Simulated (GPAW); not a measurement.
# Sr2TaGaO6 (I4/m): dielectric function

Aim: the dielectric function of Sr2TaGaO6 (I4/m), with and without local fields.

Program: GPAW 26.7.0. Level of theory: LDA and many-body steps on it, plane waves. Results are calculated unless marked as measured.

## Step 1: Set-up

Symmetry: I4/m, No. 87, tetragonal system. The conventional cell has a = 5.575 Å, b = 5.575 Å, c = 7.895 Å, α = 90.00°, β = 90.00°, γ = 90.00°. Nearest to Sr lie 12 O at 2.70 to 2.89 Å. Nearest to Ta lie 6 O at 1.97 to 1.98 Å. Nearest to Ga lie 6 O at 1.97 to 1.98 Å. Nearest to O lie 1 Ga at 1.97 Å and 1 Ta at 1.97 Å and 4 Sr at 2.79 Å. Nearest to O lie 1 Ga at 1.98 Å and 1 Ta at 1.98 Å and 4 Sr at 2.70 to 2.89 Å. Farther neighbours and most contacts between anions are not listed.

As a file:

```xyz
10
Lattice="-2.7877 2.7877 3.9474 2.7877 -2.7877 3.9474 2.7877 2.7877 -3.9474" Properties=species:S:1:pos:R:3 pbc="T T T"
Sr    0.0000    2.7877    1.9737
Sr    2.7877    0.0000    1.9737
Ta    0.0000    0.0000    3.9474
Ga    0.0000    0.0000    0.0000
O     0.0000    0.0000    1.9729
O     0.0000    0.0000    5.9220
O     1.4892    1.2974    0.0000
O     1.4903   -1.2985    3.9474
O     1.2985    1.4903    3.9474
O     1.2974    4.0862    0.0000
```

The cell and positions come from the Crystallography Open Database and are kept as given unless a step says otherwise. Spin-orbit coupling is left out unless a step names it.

## Step 2: Empty states on the mesh, 6×6×6 mesh, 163 bands

This step: GPAW 26.7.0; DFT, LDA, plane waves, PAW.

The sums over transitions need many empty states on a uniform mesh; this step solves for them.

Contents of run.py:

```python
import json
import numpy as np
from gpaw.mpi import world
from gpaw import GPAW

calc = GPAW('gs.gpw').fixed_density(kpts={'size': (6, 6, 6), 'gamma': True},
    nbands=190,
    convergence={'bands': 163},
    txt='nscf.txt')
calc.write('full.gpw', mode='all')
res = {}
kpts = calc.get_ibz_k_points()
res['kpts'] = kpts
res['eigenvalues'] = [calc.get_eigenvalues(kpt=k) for k in range(len(kpts))]
res['n_electrons'] = calc.get_number_of_electrons()

if world.rank == 0:
    with open('result.json', 'w') as f:
        json.dump(res, f, default=lambda x: x.tolist())
```

Started as:

```
$ mpirun -n 4 gpaw python run.py
```

Numbers of over 12 decimals in the logs are rounded to 6 here.

Output:

```text
Diagonalizing LCAO Hamiltonian
Converting LCAO to pw mode
convergence criteria:
- Maximum integral of absolute [eigenst]ate change: 4e-08 eV^2 / valence electron
maximum number of iterations: 100

SCF iterations
|iter     |     time |      energy | eigst |  dens |
|iter:   1|  |             | +3.85 |       |
|iter:   2|  |             | +2.58 |       |
|iter:   3|  |             | +1.47 |       |
[...]
|iter:  12|  |             | -6.97 |       |
|iter:  13|  |             | -7.39 |       |
|iter:  14|  |             | -7.95c|       |
SCF steps: 14
  __  _  _
 | _ |_)|_||  |
 |__||  | ||/\| - 26.7.0

Input parameters:
  mode=PW(ecut=600.0),
  convergence={'bands': 163},
  gpts=array([32, 32, 32]),
  kpts=MonkhorstPack(size=(6, 6, 6), gamma=True),
  maxiter=100,
  nbands=190,
  occupations=Occupations(name='fermi-dirac', width=0.001, fixmagmom=False),
  parallel={},
  xc=XC(name='LDA')
# Writing to full.gpw (mode='all')
  [... matrices ...]
```

Elapsed: 3.5 min, on 4 MPI ranks of Arm Neoverse V1, shared host; peak memory 1.6 GiB.

This step gave:

* gap: 3.940 eV
* k of the valence top: 0, 0, 0
* k of the conduction bottom: 0, 0, 0
* least direct gap: 3.940 eV
* k points computed: 36
* lowest point of the top converged band, above the valence top: 50.5150 eV

On this mesh the gap is 3.940 eV.

## Step 3: RPA response

The response function is computed on a frequency grid, with local fields up to the given cutoff.

This step: linear response, RPA, on LDA, plane waves, PAW.

Contents of run.py:

```python
import json
import numpy as np
from gpaw.mpi import world
from gpaw.response.df import DielectricFunction

df = DielectricFunction('full.gpw',
    ecut=50,
    nbands=163,
    eta=0.2,
    frequencies={'type': 'nonlinear', 'domega0': 0.05, 'omega2': 10.0},
    intraband=False,
    txt='df.txt')
res = {'optical': {}, 'eels': []}
for d in 'xz':
    y0, y = df.get_dielectric_function(direction=d, xc='RPA', filename=None)
    res['optical'][d] = [y0.real, y0.imag, y.real, y.imag]
res['w'] = df.get_frequencies()
for q_c in [[0.1666666667, 0, 0], [0.5, 0, 0], [0.8333333333, 0, 0], [1.1666666667, 0, 0]]:
    res['eels'].append(df.get_eels_spectrum(q_c=q_c, xc='RPA', filename=None))

if world.rank == 0:
    with open('result.json', 'w') as f:
        json.dump(res, f, default=lambda x: x.tolist())
```

Started as:

```
$ mpirun -n 4 gpaw python run.py
```

Output:

```text
Using integrator: PointIntegrator
NonLinearFrequencyDescriptor(from 0.000 to 121.856 eV, 404 points)
Nonperiodic BCs:  [False False False]
Using integrator: PointIntegrator
NonLinearFrequencyDescriptor(from 0.000 to 121.856 eV, 404 points)
Nonperiodic BCs:  [False False False]

Calculating chi0 body with:
    Ground state adapter containing:
    Number of spins: 1
    Number of kpoints: 216
    Number of irreducible kpoints: 36
    Number of completely occupied states: 36
    Number of partially occupied states: 36
    Occupied states memory: 18.0 M / cpu

    Linear response parametrization:
    q_c: [0.0, 0.0, 0.0]
    Number of frequency points: 404
    Planewave cutoff: 50.0
    Number of bands: 163
    Number of planewaves: 113
    Broadening (eta): 0.2
    comm.size: 4
    kncomm.size: 4
    blockcomm.size: 1

    Memory estimate of potentially large arrays:
        chi0_wGG: 78.715149 M / cpu
Integrating chi0 body.

Symmetries of q_c:
    Direct symmetries (Uq -> q): 8
    Indirect symmetries (TUq -> q): 0
In total 8 allowed symmetries.

  [... matrices ...]
36 groups of equivalent kpoints. 83.333333% reduction.

Integral kind: spectral function

Calculating chi0 optical extensions with:
    Ground state adapter containing:
    Number of spins: 1
    Number of kpoints: 216
    Number of irreducible kpoints: 36
    Number of completely occupied states: 36
    Number of partially occupied states: 36
    Occupied states memory: 18.0 M / cpu

    Linear response parametrization:
    Number of frequency points: 404
    Planewave cutoff: 50.0
    Number of bands: 163
    Number of planewaves: 113
    Broadening (eta): 0.2
Integrating chi0 head and wings.

Symmetries of q_c:
    Direct symmetries (Uq -> q): 8
    Indirect symmetries (TUq -> q): 0
In total 8 allowed symmetries.

  [... matrices ...]
36 groups of equivalent kpoints. 83.333333% reduction.

Integral kind: spectral function wings

Calculating chi0 body with:
    Ground state adapter containing:
    Number of spins: 1
    Number of kpoints: 216
    Number of irreducible kpoints: 36
    Number of completely occupied states: 36
    Number of partially occupied states: 36
    Occupied states memory: 18.0 M / cpu

    Linear response parametrization:
    q_c: [0.1666666667, 0.0, 0.0]
    Number of frequency points: 404
    Planewave cutoff: 50.0
    Number of bands: 163
    Number of planewaves: 95
    Broadening (eta): 0.2
    comm.size: 4
    kncomm.size: 4
    blockcomm.size: 1

    Memory estimate of potentially large arrays:
        chi0_wGG: 55.635071 M / cpu
Integrating chi0 body.

Symmetries of q_c:
    Direct symmetries (Uq -> q): 1
    Indirect symmetries (TUq -> q): 0
In total 1 allowed symmetries.

  [... matrices ...]
216 groups of equivalent kpoints. 0.0% reduction.

Integral kind: spectral function

[... 3 further calls ...]
```

Run time: 5.4 min. Hardware: 4 MPI ranks; peak memory 2.5 GiB.

This step gave:

```yaml
eps_at_zero_frequency: 4.231
the_same_without_local_fields: 4.590
```

The static value is 4.23.

The ε₂ has structure finer than the step of the table below, so its rows give means over 2 eV, whole bins alone (the curve runs from 0 to 39.8 eV). Peaks (eV: height): xx, no local fields 5.6: 5.12, 7.0: 4.55, 7.8: 4.46, 23.2: 3.03; xx, local fields 5.6: 4.11, 7.0: 5.22; zz, no local fields 5.6: 5.19, 7.0: 4.79, 23.2: 3.07, 38.4: 1.03; zz, local fields 5.6: 4.13, 7.0: 5.45.

RPA, broadening 0.2 eV. ε₂ against photon energy; means over each step:

```tsv
photon energy (eV)	xx, no local fields	xx, local fields	zz, no local fields	zz, local fields
2	0.0685	0.0554	0.0689	0.0558
4	1.15	0.743	1.14	0.742
6	4.22	3.72	4.27	3.76
8	4.04	4.18	4.05	4.21
10	3.83	3.56	3.82	3.55
12	2.61	2.61	2.66	2.65
14	1.60	1.57	1.62	1.59
16	1.40	1.27	1.40	1.27
18	1.41	1.23	1.40	1.23
20	1.56	1.12	1.49	1.09
22	2.55	1.04	2.53	1.04
24	1.86	1.19	1.91	1.21
26	0.656	1.16	0.658	1.16
28	0.465	0.930	0.454	0.924
30	0.366	0.569	0.361	0.554
32	0.296	0.446	0.291	0.440
34	0.227	0.304	0.228	0.310
36	0.240	0.257	0.248	0.266
38	0.689	0.269	0.691	0.268
```

Optical limit, local fields. The loss function by energy loss; read off at these points:

```tsv
energy loss (eV)	xx	zz
0.0	0	0
1.0	0.00118	0.00118
2.0	0.00257	0.00257
3.0	0.00464	0.00463
4.0	0.0101	0.0102
5.0	0.0579	0.0565
6.0	0.105	0.108
7.0	0.123	0.120
8.0	0.182	0.187
9.0	0.218	0.218
10.0	0.242	0.237
11.0	0.287	0.281
12.0	0.406	0.407
13.0	0.541	0.532
14.0	0.547	0.539
14.8	0.719	0.714
15.0	0.678	0.684
16.0	0.557	0.556
17.0	0.626	0.625
18.0	0.564	0.579
19.0	0.624	0.636
20.0	0.572	0.569
21.0	0.650	0.641
22.0	0.598	0.584
23.0	0.567	0.570
24.0	0.574	0.536
25.0	0.645	0.659
26.0	0.724	0.744
27.0	0.802	0.816
28.0	1.05	1.06
29.0	1.31	1.31
29.6	1.45	1.51
30.0	1.36	1.40
31.0	1.34	1.33
32.0	1.17	1.15
33.0	1.25	1.22
34.0	0.866	0.871
35.0	0.712	0.712
36.0	0.587	0.596
37.0	0.477	0.506
38.0	0.457	0.461
39.0	0.458	0.454
```

The -Im 1/eps(q) has structure finer than the step of the table below, so its rows give means over 2 eV, whole bins alone (the curve runs from 0 to 39.8 eV). Peaks (eV: height): q = 0.230 1/A 29.6: 1.48; q = 0.690 1/A 29.4: 1.35; q = 1.150 1/A 29.4: 1.01; q = 1.610 1/A 19.0: 0.362, 28.8: 0.691.

RPA, local fields; q along the first reciprocal vector. -Im 1/eps(q) against energy loss; means over each step:

```tsv
energy loss (eV)	q = 0.230 1/A	q = 0.690 1/A	q = 1.150 1/A	q = 1.610 1/A
2	0.00253	0.00190	0.00132	8.9e-4
4	0.0131	0.00770	0.00513	0.00355
6	0.0907	0.0593	0.0319	0.0202
8	0.176	0.138	0.0881	0.0526
10	0.229	0.198	0.164	0.119
12	0.365	0.296	0.205	0.128
14	0.571	0.398	0.209	0.109
16	0.609	0.500	0.310	0.154
18	0.602	0.553	0.457	0.299
20	0.645	0.567	0.411	0.314
22	0.606	0.537	0.418	0.278
24	0.575	0.499	0.439	0.353
26	0.702	0.612	0.542	0.441
28	1.06	1.04	0.868	0.637
30	1.39	1.27	0.935	0.644
32	1.25	1.10	0.825	0.605
34	0.941	0.860	0.707	0.554
36	0.586	0.619	0.625	0.533
38	0.466	0.527	0.588	0.589
```

## Step 4: ALDA response

This step: linear response, ALDA, on LDA, plane waves, PAW.

run.py: that of step 3 with these lines changed.

```diff
@@ -14,7 +14,7 @@
 for d in 'xz':
-    y0, y = df.get_dielectric_function(direction=d, xc='RPA', filename=None)
+    y0, y = df.get_dielectric_function(direction=d, xc='ALDA', filename=None)
     res['optical'][d] = [y0.real, y0.imag, y.real, y.imag]
 res['w'] = df.get_frequencies()
-for q_c in [[0.1666666667, 0, 0], [0.5, 0, 0], [0.8333333333, 0, 0], [1.1666666667, 0, 0]]:
-    res['eels'].append(df.get_eels_spectrum(q_c=q_c, xc='RPA', filename=None))
+for q_c in [[0.8333333333, 0, 0]]:
+    res['eels'].append(df.get_eels_spectrum(q_c=q_c, xc='ALDA', filename=None))
```

Started as:

```
$ mpirun -n 4 gpaw python run.py
```

Output:

```text
Using integrator: PointIntegrator
NonLinearFrequencyDescriptor(from 0.000 to 121.856 eV, 404 points)
Nonperiodic BCs:  [False False False]
Using integrator: PointIntegrator
NonLinearFrequencyDescriptor(from 0.000 to 121.856 eV, 404 points)
Nonperiodic BCs:  [False False False]

Calculating chi0 body with:
    Ground state adapter containing:
    Number of spins: 1
    Number of kpoints: 216
    Number of irreducible kpoints: 36
    Number of completely occupied states: 36
    Number of partially occupied states: 36
    Occupied states memory: 18.0 M / cpu

    Linear response parametrization:
    q_c: [0.0, 0.0, 0.0]
    Number of frequency points: 404
    Planewave cutoff: 50.0
    Number of bands: 163
    Number of planewaves: 113
    Broadening (eta): 0.2
    comm.size: 4
    kncomm.size: 4
    blockcomm.size: 1

    Memory estimate of potentially large arrays:
        chi0_wGG: 78.715149 M / cpu
Integrating chi0 body.

Symmetries of q_c:
    Direct symmetries (Uq -> q): 8
    Indirect symmetries (TUq -> q): 0
In total 8 allowed symmetries.

  [... matrices ...]
36 groups of equivalent kpoints. 83.333333% reduction.

Integral kind: spectral function

Calculating chi0 optical extensions with:
    Ground state adapter containing:
    Number of spins: 1
    Number of kpoints: 216
    Number of irreducible kpoints: 36
    Number of completely occupied states: 36
    Number of partially occupied states: 36
    Occupied states memory: 18.0 M / cpu

    Linear response parametrization:
    Number of frequency points: 404
    Planewave cutoff: 50.0
    Number of bands: 163
    Number of planewaves: 113
    Broadening (eta): 0.2
Integrating chi0 head and wings.

Symmetries of q_c:
    Direct symmetries (Uq -> q): 8
    Indirect symmetries (TUq -> q): 0
[...]
In total: 1.000000 of the surface norm square could be covered on average

    RSHE of atom 2
      (l,m)   max weight  avg weight  included
[...]
[... further lines of this kind ...]
      In total: 0.999991 of the surface norm square is covered on average
      In total: 0.999991 of the surface norm square could be covered on average

[...]
(4,-2)  0.00000000  0.00000000  yes
      (4,-1)  0.00000000  0.00000000  yes
[...]
[... further lines of this kind ...]
[...]
Calculating ALDA kernel
Calculating f(G)
    Calculating PAW corrections

[...]
[... matrices ...]

Calculating chi0 body with:
    Ground state adapter containing:
    Number of spins: 1
    Number of kpoints: 216
    Number of irreducible kpoints: 36
    Number of completely occupied states: 36
    Number of partially occupied states: 36
    Occupied states memory: 18.0 M / cpu

    Linear response parametrization:
    q_c: [0.8333333333, 0.0, 0.0]
    Number of frequency points: 404
    Planewave cutoff: 50.0
    Number of bands: 163
    Number of planewaves: 95
    Broadening (eta): 0.2
    comm.size: 4
    kncomm.size: 4
    blockcomm.size: 1

    Memory estimate of potentially large arrays:
        chi0_wGG: 55.635071 M / cpu
Integrating chi0 body.

Symmetries of q_c:
    Direct symmetries (Uq -> q): 1
    Indirect symmetries (TUq -> q): 0
In total 1 allowed symmetries.

  [... matrices ...]
216 groups of equivalent kpoints. 0.0% reduction.

Integral kind: spectral function

Calculating ALDA kernel
Calculating f(G)
    Calculating PAW corrections

[...]
RSHE of atom 8
      (l,m)   max weight  avg weight  included
      In total: 1.000000 of the surface norm square is covered on average
      In total: 1.000000 of the surface norm square could be covered on average

    RSHE of atom 9
      (l,m)   max weight  avg weight  included
      In total: 1.000000 of the surface norm square is covered on average
      In total: 1.000000 of the surface norm square could be covered on average
```

Elapsed: 2.3 min, on 4 MPI ranks; peak memory 2.5 GiB.

Numbers from this step:

```yaml
eps_at_zero_frequency: 4.299
the_same_without_local_fields: 4.590
```

The static value is 4.30.

## Step 5: RPA response, local-field cutoff (6×6×6 mesh, 163 bands, screening to 5 eV, broadening 0.2 eV)

This step: linear response, RPA, on LDA, plane waves, PAW.

run.py: that of step 4 with these lines changed.

```diff
@@ -6,3 +6,3 @@
 df = DielectricFunction('full.gpw',
-    ecut=50,
+    ecut=5,
     nbands=163,
@@ -14,3 +14,3 @@
 for d in 'xz':
-    y0, y = df.get_dielectric_function(direction=d, xc='ALDA', filename=None)
+    y0, y = df.get_dielectric_function(direction=d, xc='RPA', filename=None)
     res['optical'][d] = [y0.real, y0.imag, y.real, y.imag]
@@ -18,3 +18,3 @@
 for q_c in [[0.8333333333, 0, 0]]:
-    res['eels'].append(df.get_eels_spectrum(q_c=q_c, xc='ALDA', filename=None))
+    res['eels'].append(df.get_eels_spectrum(q_c=q_c, xc='RPA', filename=None))
```

Started as:

```
$ mpirun -n 4 gpaw python run.py
```

Output:

```text
Using integrator: PointIntegrator
NonLinearFrequencyDescriptor(from 0.000 to 121.856 eV, 404 points)
Nonperiodic BCs:  [False False False]
Using integrator: PointIntegrator
NonLinearFrequencyDescriptor(from 0.000 to 121.856 eV, 404 points)
Nonperiodic BCs:  [False False False]

Calculating chi0 body with:
    Ground state adapter containing:
    Number of spins: 1
    Number of kpoints: 216
    Number of irreducible kpoints: 36
    Number of completely occupied states: 36
    Number of partially occupied states: 36
    Occupied states memory: 18.0 M / cpu

    Linear response parametrization:
    q_c: [0.0, 0.0, 0.0]
    Number of frequency points: 404
    Planewave cutoff: 5.0
    Number of bands: 163
    Number of planewaves: 1
    Broadening (eta): 0.2
    comm.size: 4
    kncomm.size: 4
    blockcomm.size: 1

    Memory estimate of potentially large arrays:
        chi0_wGG: 0.00616455 M / cpu
Integrating chi0 body.

Symmetries of q_c:
    Direct symmetries (Uq -> q): 8
    Indirect symmetries (TUq -> q): 0
In total 8 allowed symmetries.

  [... matrices ...]
36 groups of equivalent kpoints. 83.333333% reduction.

Integral kind: spectral function

Calculating chi0 optical extensions with:
    Ground state adapter containing:
    Number of spins: 1
    Number of kpoints: 216
    Number of irreducible kpoints: 36
    Number of completely occupied states: 36
    Number of partially occupied states: 36
    Occupied states memory: 18.0 M / cpu

    Linear response parametrization:
    Number of frequency points: 404
    Planewave cutoff: 5.0
    Number of bands: 163
    Number of planewaves: 1
    Broadening (eta): 0.2
Integrating chi0 head and wings.

Symmetries of q_c:
    Direct symmetries (Uq -> q): 8
    Indirect symmetries (TUq -> q): 0
In total 8 allowed symmetries.

  [... matrices ...]
36 groups of equivalent kpoints. 83.333333% reduction.

Integral kind: spectral function wings

Calculating chi0 body with:
    Ground state adapter containing:
    Number of spins: 1
    Number of kpoints: 216
    Number of irreducible kpoints: 36
    Number of completely occupied states: 36
    Number of partially occupied states: 36
    Occupied states memory: 18.0 M / cpu

    Linear response parametrization:
    q_c: [0.8333333333, 0.0, 0.0]
    Number of frequency points: 404
    Planewave cutoff: 5.0
    Number of bands: 163
    Number of planewaves: 1
    Broadening (eta): 0.2
    comm.size: 4
    kncomm.size: 4
    blockcomm.size: 1

    Memory estimate of potentially large arrays:
        chi0_wGG: 0.00616455 M / cpu
Integrating chi0 body.

Symmetries of q_c:
    Direct symmetries (Uq -> q): 1
    Indirect symmetries (TUq -> q): 0
In total 1 allowed symmetries.

  [... matrices ...]
216 groups of equivalent kpoints. 0.0% reduction.

Integral kind: spectral function
```

Run time: 1.9 min. Hardware: 4 MPI ranks; peak memory 2 GiB.

Numbers from this step:

```yaml
eps_at_zero_frequency: 4.590
the_same_without_local_fields: 4.590
```

The static value is 4.59.

[end of part 1 of 2]

[Paths, hosts, dates, memory and timing lines, banners, echoed tables and standing remarks are left out of the program output.]

[Logs are printed without paths, hosts, clocks, repeated set-up lines and the standing remarks that a program may print on its own settings, such as how far it seeks lower states.]

[Runs of the session that timed out or met a known fault of the program may be left out.]

[Hosts, paths, dates, database ids (printed as entryN), source tags and the programs' standing remarks are cut or masked in the printed files.]
